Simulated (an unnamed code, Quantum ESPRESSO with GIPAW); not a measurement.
# Solid-state NMR of ZrO2 by GIPAW

Wanted: NMR shieldings and quadrupolar couplings for each site of ZrO2.

Program: Quantum ESPRESSO with GIPAW 8.0dev (patched build). Level of theory: DFT, PBEsol, plane-wave PAW (pslibrary 1.0.0 recipes), scalar-relativistic, GIPAW; a patched development version of the program. Results are calculated unless marked as measured.

### Step 1. The structure

The structure is orthorhombic, space group Pnma (No. 62). Conventional cell: a = 7.666 Å, b = 3.448 Å, c = 5.426 Å, α = 90.00°, β = 90.00°, γ = 90.00°. Zr has 7 O at 2.06 to 2.25 Å nearest. Nearest to O lie 4 Zr at 2.15 to 2.25 Å. O has 3 Zr at 2.06 to 2.12 Å nearest. Farther neighbours and most contacts between anions are not listed.

The cell is a computed entry of the Materials Project; it need not be the form that is stable at ambient conditions.

This structure had its atoms relaxed beforehand (DFT, PBEsol, plane-wave PAW (pslibrary 1.0.0 recipes), Quantum ESPRESSO with GIPAW), starting from the database entry, since shieldings follow bond lengths closely.

### Step 2. Self-consistent run

The shielding is a linear response of the occupied states, which this run provides. It is converged far beyond what an energy needs, since the response uses the wavefunctions themselves. No empty states are asked for: the response is solved without them. The mesh has a spacing of 0.37 Å⁻¹ at most. The PAW files were made with ld1.x from the pslibrary 1.0.0 recipes, with GIPAW reconstruction switched on.

The input, scf.in:

```
&control
  calculation = 'scf'
  prefix = 'x'
  outdir = './tmp/'
  pseudo_dir = './'
/
&system
  ibrav = 0
  nat = 12
  ntyp = 2
  ecutwfc = 55
  ecutrho = 330
  nbnd = 48
/
&electrons
  conv_thr = 1.0d-10
  mixing_beta = 0.7
  electron_maxstep = 100
/
ATOMIC_SPECIES
  Zr 91.224 Zr.pbesol-spn-kjpaw_psl.1.0.0-gipaw.UPF
  O 15.999 O.pbesol-n-kjpaw_psl.1.0.0-gipaw.UPF
CELL_PARAMETERS angstrom
  7.66609213 0.00000000 0.00000000
  0.00000000 3.44778885 0.00000000
  0.00000000 0.00000000 5.42584038
ATOMIC_POSITIONS crystal
  Zr 0.17008250 0.75000000 0.85854030
  Zr 0.67008250 0.75000000 0.64145970
  Zr 0.32991750 0.25000000 0.35854030
  Zr 0.82991750 0.25000000 0.14145970
  O 0.89069439 0.75000000 0.88998773
  O 0.64491270 0.25000000 0.86597174
  O 0.14491270 0.25000000 0.63402826
  O 0.39069439 0.75000000 0.61001227
  O 0.60930561 0.25000000 0.38998773
  O 0.85508730 0.75000000 0.36597174
  O 0.35508730 0.75000000 0.13402826
  O 0.10930561 0.25000000 0.11001227
K_POINTS automatic
  3 5 4 1 1 1
```

Started as:

```sh
$ mpirun -np 4 pw.x -nk 4 -in scf.in > scf.out
```

Output:

```text
using ibrav=0 with symmetry is DISCOURAGED, use correct ibrav instead

     bravais-lattice index     =            0
     lattice parameter (alat)  =      14.4868  a.u.
     unit-cell volume          =     967.7837 (a.u.)^3
     number of atoms/cell      =           12
     number of atomic types    =            2
     number of electrons       =        96.00
     number of Kohn-Sham states=           48
     kinetic-energy cutoff     =      55.0000  Ry
     charge density cutoff     =     330.0000  Ry
     scf convergence threshold =      1.0E-10
     mixing beta               =       0.7000
     number of iterations used =            8  plain     mixing
     Exchange-correlation= SLA-PW-PSX-PSC
                           (   1   4  10   8   0   0   0)
[...]
Zr               12.00    91.22400     Zr( 1.00)
     O                 6.00    15.99900     O ( 1.00)

      8 Sym. Ops., with inversion, found ( 6 have fractional translation)
[...]
number of k points=    12
[...]
Dense  grid:    97969 G-vectors     FFT dimensions: (  90,  40,  60)

     Smooth grid:    53343 G-vectors     FFT dimensions: (  72,  32,  50)

     Check: negative core charge=   -0.000005

     Initial potential from superposition of free atoms

     starting charge      95.9921, renormalised to      96.0000
     Starting wfcs are   84 randomized atomic wfcs

     Self-consistent Calculation

     iteration #  1     ecut=    55.00 Ry     beta= 0.70
     Davidson diagonalization with overlap
     ethr =  1.00E-02,  avg # of iterations =  1.0

     total energy              =   -1541.12868957 Ry
     estimated scf accuracy    <       4.30383609 Ry

     iteration #  2     ecut=    55.00 Ry     beta= 0.70
     Davidson diagonalization with overlap
     ethr =  4.48E-03,  avg # of iterations =  7.9

     total energy              =   -1542.80921937 Ry
     estimated scf accuracy    <       5.57020985 Ry

     iteration #  3     ecut=    55.00 Ry     beta= 0.70
     Davidson diagonalization with overlap
     ethr =  4.48E-03,  avg # of iterations =  2.0

     total energy              =   -1542.56024173 Ry
     estimated scf accuracy    <       1.18105440 Ry

[...]
total energy              =   -1543.59474656 Ry
[...]
iteration # 44     ecut=    55.00 Ry     beta= 0.70
     Davidson diagonalization with overlap
     ethr =  4.38E-13,  avg # of iterations =  6.5

     total energy              =   -1543.59474656 Ry
     estimated scf accuracy    <          3.6E-10 Ry

     iteration # 45     ecut=    55.00 Ry     beta= 0.70
     Davidson diagonalization with overlap
     ethr =  3.72E-13,  avg # of iterations =  3.0

     End of self-consistent calculation
     [one-electron energies left out]

!    total energy              =   -1543.59474656 Ry
     total all-electron energy =    -29976.268788 Ry
     estimated scf accuracy    <          1.7E-11 Ry

     The total energy is the sum of the following terms:
     one-electron contribution =    -137.98349921 Ry
     hartree contribution      =     130.11114602 Ry
     xc contribution           =    -130.93562470 Ry
     ewald contribution        =    -507.31743439 Ry
     one-center paw contrib.   =    -897.46933428 Ry

     convergence has been achieved in  45 iterations
[...]
JOB DONE.
```

Run time: 2 min. Hardware: 4 MPI ranks of Arm Neoverse V2, shared host; peak memory 0.85 GiB.

It converged in 45 cycles to an estimated accuracy of 2e-11 Ry, on 12 irreducible k-points.

### Step 3. Magnetic response

A uniform field breaks periodicity, so gipaw.x applies it as a wave of small q and takes the limit. It solves for the first-order states, builds the induced current and gets the field at each nucleus by Biot–Savart; the PAW spheres add what the smooth waves miss near the nuclei. pawproj makes the reconstruction use the PAW data sets' own projectors.

The input, nmr.in:

```
&inputgipaw
  job = 'nmr'
  prefix = 'x'
  tmp_dir = './tmp/'
  restart_mode = 'from_scratch'
  verbosity = 'low'
  q_gipaw = 0.01
  spline_ps = .true.
  conv_threshold = 1.0d-11
  use_nmr_macroscopic_shape = .false.
  pawproj(1) = .true.
  pawproj(2) = .true.
/
```

Started as:

```sh
$ mpirun -np 4 gipaw.x -in nmr.in > nmr.out
```

Output:

```text
[banner, memory and clock lines left out]
[a note of our patched build left out]

     Parallelizing q-star over 1 images

     IMPORTANT: XC functional enforced from input :
     Exchange-correlation= PBESOL
                           (   1   4  10   8   0   0   0)
     Any further DFT definition will be discarded
     Please, verify this is what you really want

     Check: negative core charge=   -0.000005
[...]
projs nearly linearly dependent: l=0  n1,n2= 1, 2  s=  0.99376748
[...]
alpha_pv=     94.2471 eV

     spline_ps is .false., expect some extrapolation errors

     q-space interpolation up to    66.00 Rydberg

     GIPAW job: nmr
     NMR macroscopic correction: no
[...]
Computing the magnetic susceptibility     isolve=0    ethr=  0.1000E-10
     Starting from scratch
     k-point #    1 of    12      pool #  1    cpu time:       1.0
[...]
End of magnetic susceptibility calculation

     f-sum rule (1st term):
           -99.2476          0.0000          0.0000
             0.0000        -99.2589          0.0000
             0.0000          0.0000        -99.2401

     f-sum rule (2nd term):
            -1.3498          0.0000          0.0000
             0.0000         -1.3466          0.0000
             0.0000          0.0000         -1.3570

     f-sum rule (should be  -100.5925):
          -100.5974          0.0000          0.0000
             0.0000       -100.6056          0.0000
             0.0000          0.0000       -100.5971

[... susceptibilities left out ...]
     Contributions to the NMR chemical shifts: -------------------------------

     Macroscopic shape contribution in ppm:                    0.00
             0.0000          0.0000          0.0000
             0.0000          0.0000          0.0000
             0.0000          0.0000          0.0000

     Core contribution in ppm:

     Atom  1  Zr  pos: (  0.170082  0.337309  0.607650)  core sigma:        3666.73
     Atom  2  Zr  pos: (  0.670083  0.337309  0.454007)  core sigma:        3666.73
     Atom  3  Zr  pos: (  0.329917  0.112436  0.253765)  core sigma:        3666.73
     Atom  4  Zr  pos: (  0.829917  0.112436  0.100121)  core sigma:        3666.73
     Atom  5  O   pos: (  0.890694  0.337309  0.629908)  core sigma:         270.50
     Atom  6  O   pos: (  0.644913  0.112436  0.612910)  core sigma:         270.50
     Atom  7  O   pos: (  0.144913  0.112436  0.448747)  core sigma:         270.50
     Atom  8  O   pos: (  0.390694  0.337309  0.431749)  core sigma:         270.50
     Atom  9  O   pos: (  0.609306  0.112436  0.276022)  core sigma:         270.50
     Atom 10  O   pos: (  0.855087  0.337309  0.259024)  core sigma:         270.50
     Atom 11  O   pos: (  0.355087  0.337309  0.094861)  core sigma:         270.50
     Atom 12  O   pos: (  0.109306  0.112436  0.077864)  core sigma:         270.50

     Bare contribution in ppm:

     Atom  1  Zr  pos: (  0.170082  0.337309  0.607650)  bare sigma:         -29.15
[...]
Atom  2  Zr  pos: (  0.670083  0.337309  0.454007)  bare sigma:         -29.15
[...]
Atom  3  Zr  pos: (  0.329917  0.112436  0.253765)  bare sigma:         -29.15
[...]
Atom  4  Zr  pos: (  0.829917  0.112436  0.100121)  bare sigma:         -29.15
[...]
Atom  5  O   pos: (  0.890694  0.337309  0.629908)  bare sigma:         -37.90
[...]
Atom  6  O   pos: (  0.644913  0.112436  0.612910)  bare sigma:         -79.43
[...]
Atom  7  O   pos: (  0.144913  0.112436  0.448747)  bare sigma:         -79.43
[...]
Atom  8  O   pos: (  0.390694  0.337309  0.431749)  bare sigma:         -37.90
[...]
Atom  9  O   pos: (  0.609306  0.112436  0.276022)  bare sigma:         -37.90
[...]
Atom 10  O   pos: (  0.855087  0.337309  0.259024)  bare sigma:         -79.43
[...]
Atom 11  O   pos: (  0.355087  0.337309  0.094861)  bare sigma:         -79.43
[...]
Atom 12  O   pos: (  0.109306  0.112436  0.077864)  bare sigma:         -37.90
[...]
Diamagnetic contribution in ppm:

     Atom  1  Zr  pos: (  0.170082  0.337309  0.607650)  dia sigma:         -27.33
[...]
Atom  2  Zr  pos: (  0.670083  0.337309  0.454007)  dia sigma:         -27.33
[...]
Atom  3  Zr  pos: (  0.329917  0.112436  0.253765)  dia sigma:         -27.33
[...]
Atom  4  Zr  pos: (  0.829917  0.112436  0.100121)  dia sigma:         -27.33
[...]
Atom  5  O   pos: (  0.890694  0.337309  0.629908)  dia sigma:          17.66
[...]
Atom  6  O   pos: (  0.644913  0.112436  0.612910)  dia sigma:          17.55
[...]
Atom  7  O   pos: (  0.144913  0.112436  0.448747)  dia sigma:          17.55
[...]
Atom  8  O   pos: (  0.390694  0.337309  0.431749)  dia sigma:          17.66
[...]
Atom  9  O   pos: (  0.609306  0.112436  0.276022)  dia sigma:          17.66
[...]
Atom 11  O   pos: (  0.355087  0.337309  0.094861)  dia sigma:          17.55
[...]
Atom 12  O   pos: (  0.109306  0.112436  0.077864)  dia sigma:          17.66
[...]
Paramagnetic contribution in ppm:

     Atom  1  Zr  pos: (  0.170082  0.337309  0.607650)  para sigma:       -2956.69
[...]
Atom  2  Zr  pos: (  0.670083  0.337309  0.454007)  para sigma:       -2956.69
[...]
Atom  3  Zr  pos: (  0.329917  0.112436  0.253765)  para sigma:       -2956.69
[...]
Atom  4  Zr  pos: (  0.829917  0.112436  0.100121)  para sigma:       -2956.69
[...]
Atom  5  O   pos: (  0.890694  0.337309  0.629908)  para sigma:        -151.74
[...]
Atom  6  O   pos: (  0.644913  0.112436  0.612910)  para sigma:        -249.55
[...]
Atom  7  O   pos: (  0.144913  0.112436  0.448747)  para sigma:        -249.55
[...]
Atom  8  O   pos: (  0.390694  0.337309  0.431749)  para sigma:        -151.74
[...]
Atom  9  O   pos: (  0.609306  0.112436  0.276022)  para sigma:        -151.74
[...]
Atom 10  O   pos: (  0.855087  0.337309  0.259024)  para sigma:        -249.55
[...]
Atom 11  O   pos: (  0.355087  0.337309  0.094861)  para sigma:        -249.55
[...]
Atom 12  O   pos: (  0.109306  0.112436  0.077864)  para sigma:        -151.74
[...]
Paramagnetic US occ-occ contribution in ppm:

     Atom  1  Zr  pos: (  0.170082  0.337309  0.607650)  para_oo sigma:         -10.26
[...]
Atom  2  Zr  pos: (  0.670083  0.337309  0.454007)  para_oo sigma:         -10.26
[...]
Atom  3  Zr  pos: (  0.329917  0.112436  0.253765)  para_oo sigma:         -10.26
[...]
Atom  4  Zr  pos: (  0.829917  0.112436  0.100121)  para_oo sigma:         -10.26
[...]
Atom  5  O   pos: (  0.890694  0.337309  0.629908)  para_oo sigma:           0.64
[...]
Atom  6  O   pos: (  0.644913  0.112436  0.612910)  para_oo sigma:           0.66
[...]
Atom  7  O   pos: (  0.144913  0.112436  0.448747)  para_oo sigma:           0.66
[...]
Atom  8  O   pos: (  0.390694  0.337309  0.431749)  para_oo sigma:           0.64
[...]
Atom  9  O   pos: (  0.609306  0.112436  0.276022)  para_oo sigma:           0.64
[...]
Atom 10  O   pos: (  0.855087  0.337309  0.259024)  para_oo sigma:           0.66
[...]
Atom 11  O   pos: (  0.355087  0.337309  0.094861)  para_oo sigma:           0.66
[...]
Atom 12  O   pos: (  0.109306  0.112436  0.077864)  para_oo sigma:           0.64
[...]
Paramagnetic US L_R Q_R contribution in ppm:

     Atom  1  Zr  pos: (  0.170082  0.337309  0.607650)  para_lq sigma:        1020.01
[...]
Atom  2  Zr  pos: (  0.670083  0.337309  0.454007)  para_lq sigma:        1020.01
[...]
Atom  3  Zr  pos: (  0.329917  0.112436  0.253765)  para_lq sigma:        1020.01
[...]
Atom  4  Zr  pos: (  0.829917  0.112436  0.100121)  para_lq sigma:        1020.01
[...]
Atom  5  O   pos: (  0.890694  0.337309  0.629908)  para_lq sigma:        -213.36
[...]
Atom  6  O   pos: (  0.644913  0.112436  0.612910)  para_lq sigma:        -215.74
[...]
Atom  7  O   pos: (  0.144913  0.112436  0.448747)  para_lq sigma:        -215.74
[...]
Atom  8  O   pos: (  0.390694  0.337309  0.431749)  para_lq sigma:        -213.36
[...]
Atom  9  O   pos: (  0.609306  0.112436  0.276022)  para_lq sigma:        -213.36
[...]
Atom 10  O   pos: (  0.855087  0.337309  0.259024)  para_lq sigma:        -215.74
[...]
Atom 11  O   pos: (  0.355087  0.337309  0.094861)  para_lq sigma:        -215.74
[...]
Atom 12  O   pos: (  0.109306  0.112436  0.077864)  para_lq sigma:        -213.36
[...]
Total NMR chemical shifts in ppm: ---------------------------------------
     (adopting the Simpson convention for anisotropy and asymmetry)-----------

     Atom  1  Zr  pos: (  0.170082  0.337309  0.607650)  Total sigma:        1663.30
          1678.4319          0.0000        160.4912
             0.0000       1619.5759          0.0000
           138.4698          0.0000       1691.9003

     Zr      1    anisotropy:    257.24    eta:    0.4901
[...]
Atom  2  Zr  pos: (  0.670083  0.337309  0.454007)  Total sigma:        1663.30
[... its tensor is left out ...]
     Atom  3  Zr  pos: (  0.329917  0.112436  0.253765)  Total sigma:        1663.30
[... its tensor is left out ...]
     Atom  4  Zr  pos: (  0.829917  0.112436  0.100121)  Total sigma:        1663.30
[... its tensor is left out ...]
     Atom  5  O   pos: (  0.890694  0.337309  0.629908)  Total sigma:        -114.20
           -52.6572          0.0000        -51.2238
            -0.0000       -147.9842         -0.0000
           -57.4052         -0.0000       -141.9634

     O       5    anisotropy:    130.81    eta:    0.2252
[...]
Atom  6  O   pos: (  0.644913  0.112436  0.612910)  Total sigma:        -256.01
          -266.6314         -0.0000        -35.1238
             0.0000       -241.8665          0.0000
           -55.6153         -0.0000       -259.5307

     O       6    anisotropy:    -78.87    eta:    0.4620
[...]
Atom  7  O   pos: (  0.144913  0.112436  0.448747)  Total sigma:        -256.01
[... its tensor is left out ...]
     Atom  8  O   pos: (  0.390694  0.337309  0.431749)  Total sigma:        -114.20
[... its tensor is left out ...]
     Atom  9  O   pos: (  0.609306  0.112436  0.276022)  Total sigma:        -114.20
[... its tensor is left out ...]
     Atom 10  O   pos: (  0.855087  0.337309  0.259024)  Total sigma:        -256.01
[... its tensor is left out ...]
     Atom 11  O   pos: (  0.355087  0.337309  0.094861)  Total sigma:        -256.01
[... its tensor is left out ...]
     Atom 12  O   pos: (  0.109306  0.112436  0.077864)  Total sigma:        -114.20
[... its tensor is left out ...]
```

It took 12 min on 4 MPI ranks; peak memory 0.48 GiB; 48 min of CPU time.

The f-sum rule is met to 0.013 of 100.6 (0.01 %). Converged shieldings require that this miss be small, but a small miss does not prove them.

From the symmetric part of each tensor, with principal values σ11 ≤ σ22 ≤ σ33: σ_iso is their mean, the span is σ33 − σ11 and the skew 3(σ_iso − σ22)/span. (gipaw.x prints an anisotropy in another convention.)

| site | atom no. | atoms in cell | σ_iso (ppm) | span (ppm) | skew |
| --- | --- | --- | --- | --- | --- |
| Zr | 1 | 4 | 1663 | 299 | 0.44 |
| O(1) | 5 | 4 | -114.2 | 140.6 | 0.72 |
| O(2) | 6 | 4 | -256.0 | 91.0 | -0.47 |

The macroscopic shape term is switched off. For a spherical sample the valence susceptibility of this run would add about 4 ppm to every site, a rough estimate, since the susceptibility converges slowly and lacks part of the PAW terms. Differences within the crystal don't depend on it, but shieldings of different compounds can't be compared to better than a few ppm without it.

In this run the largest span among the lighter atoms is that of O(1) (site symmetry m), with principal values -167.6, -148.0 and -27.0 ppm.

How the isotropic values are made up (ppm). The core part is that of the free atom's core; bare is the current of the smooth valence states; the last two are what the PAW spheres add to the diamagnetic and the paramagnetic current:

| site | core | bare | reconstruction, dia | reconstruction, para |
| --- | --- | --- | --- | --- |
| Zr | 3666.7 | -29.1 | -27.3 | -1946.9 |
| O(1) | 270.5 | -37.9 | 17.7 | -364.5 |
| O(2) | 270.5 | -79.4 | 17.5 | -464.6 |

(Part 1 of 2 ends here.)

[Banner, clock, file and message-heading lines were taken out of the pw.x and gipaw.x logs.]

[Logs are printed without paths, hosts, clocks, repeated set-up lines and the standing remarks that a program may print on its own settings, such as how far it seeks lower states.]

[Hosts, paths, dates, database ids (printed as entryN), source tags and the programs' standing remarks are cut or masked in the printed files.]

[Where no reference line passes its bar on scatter, no shift is given, so a measured shift of this compound may stand uncompared.]
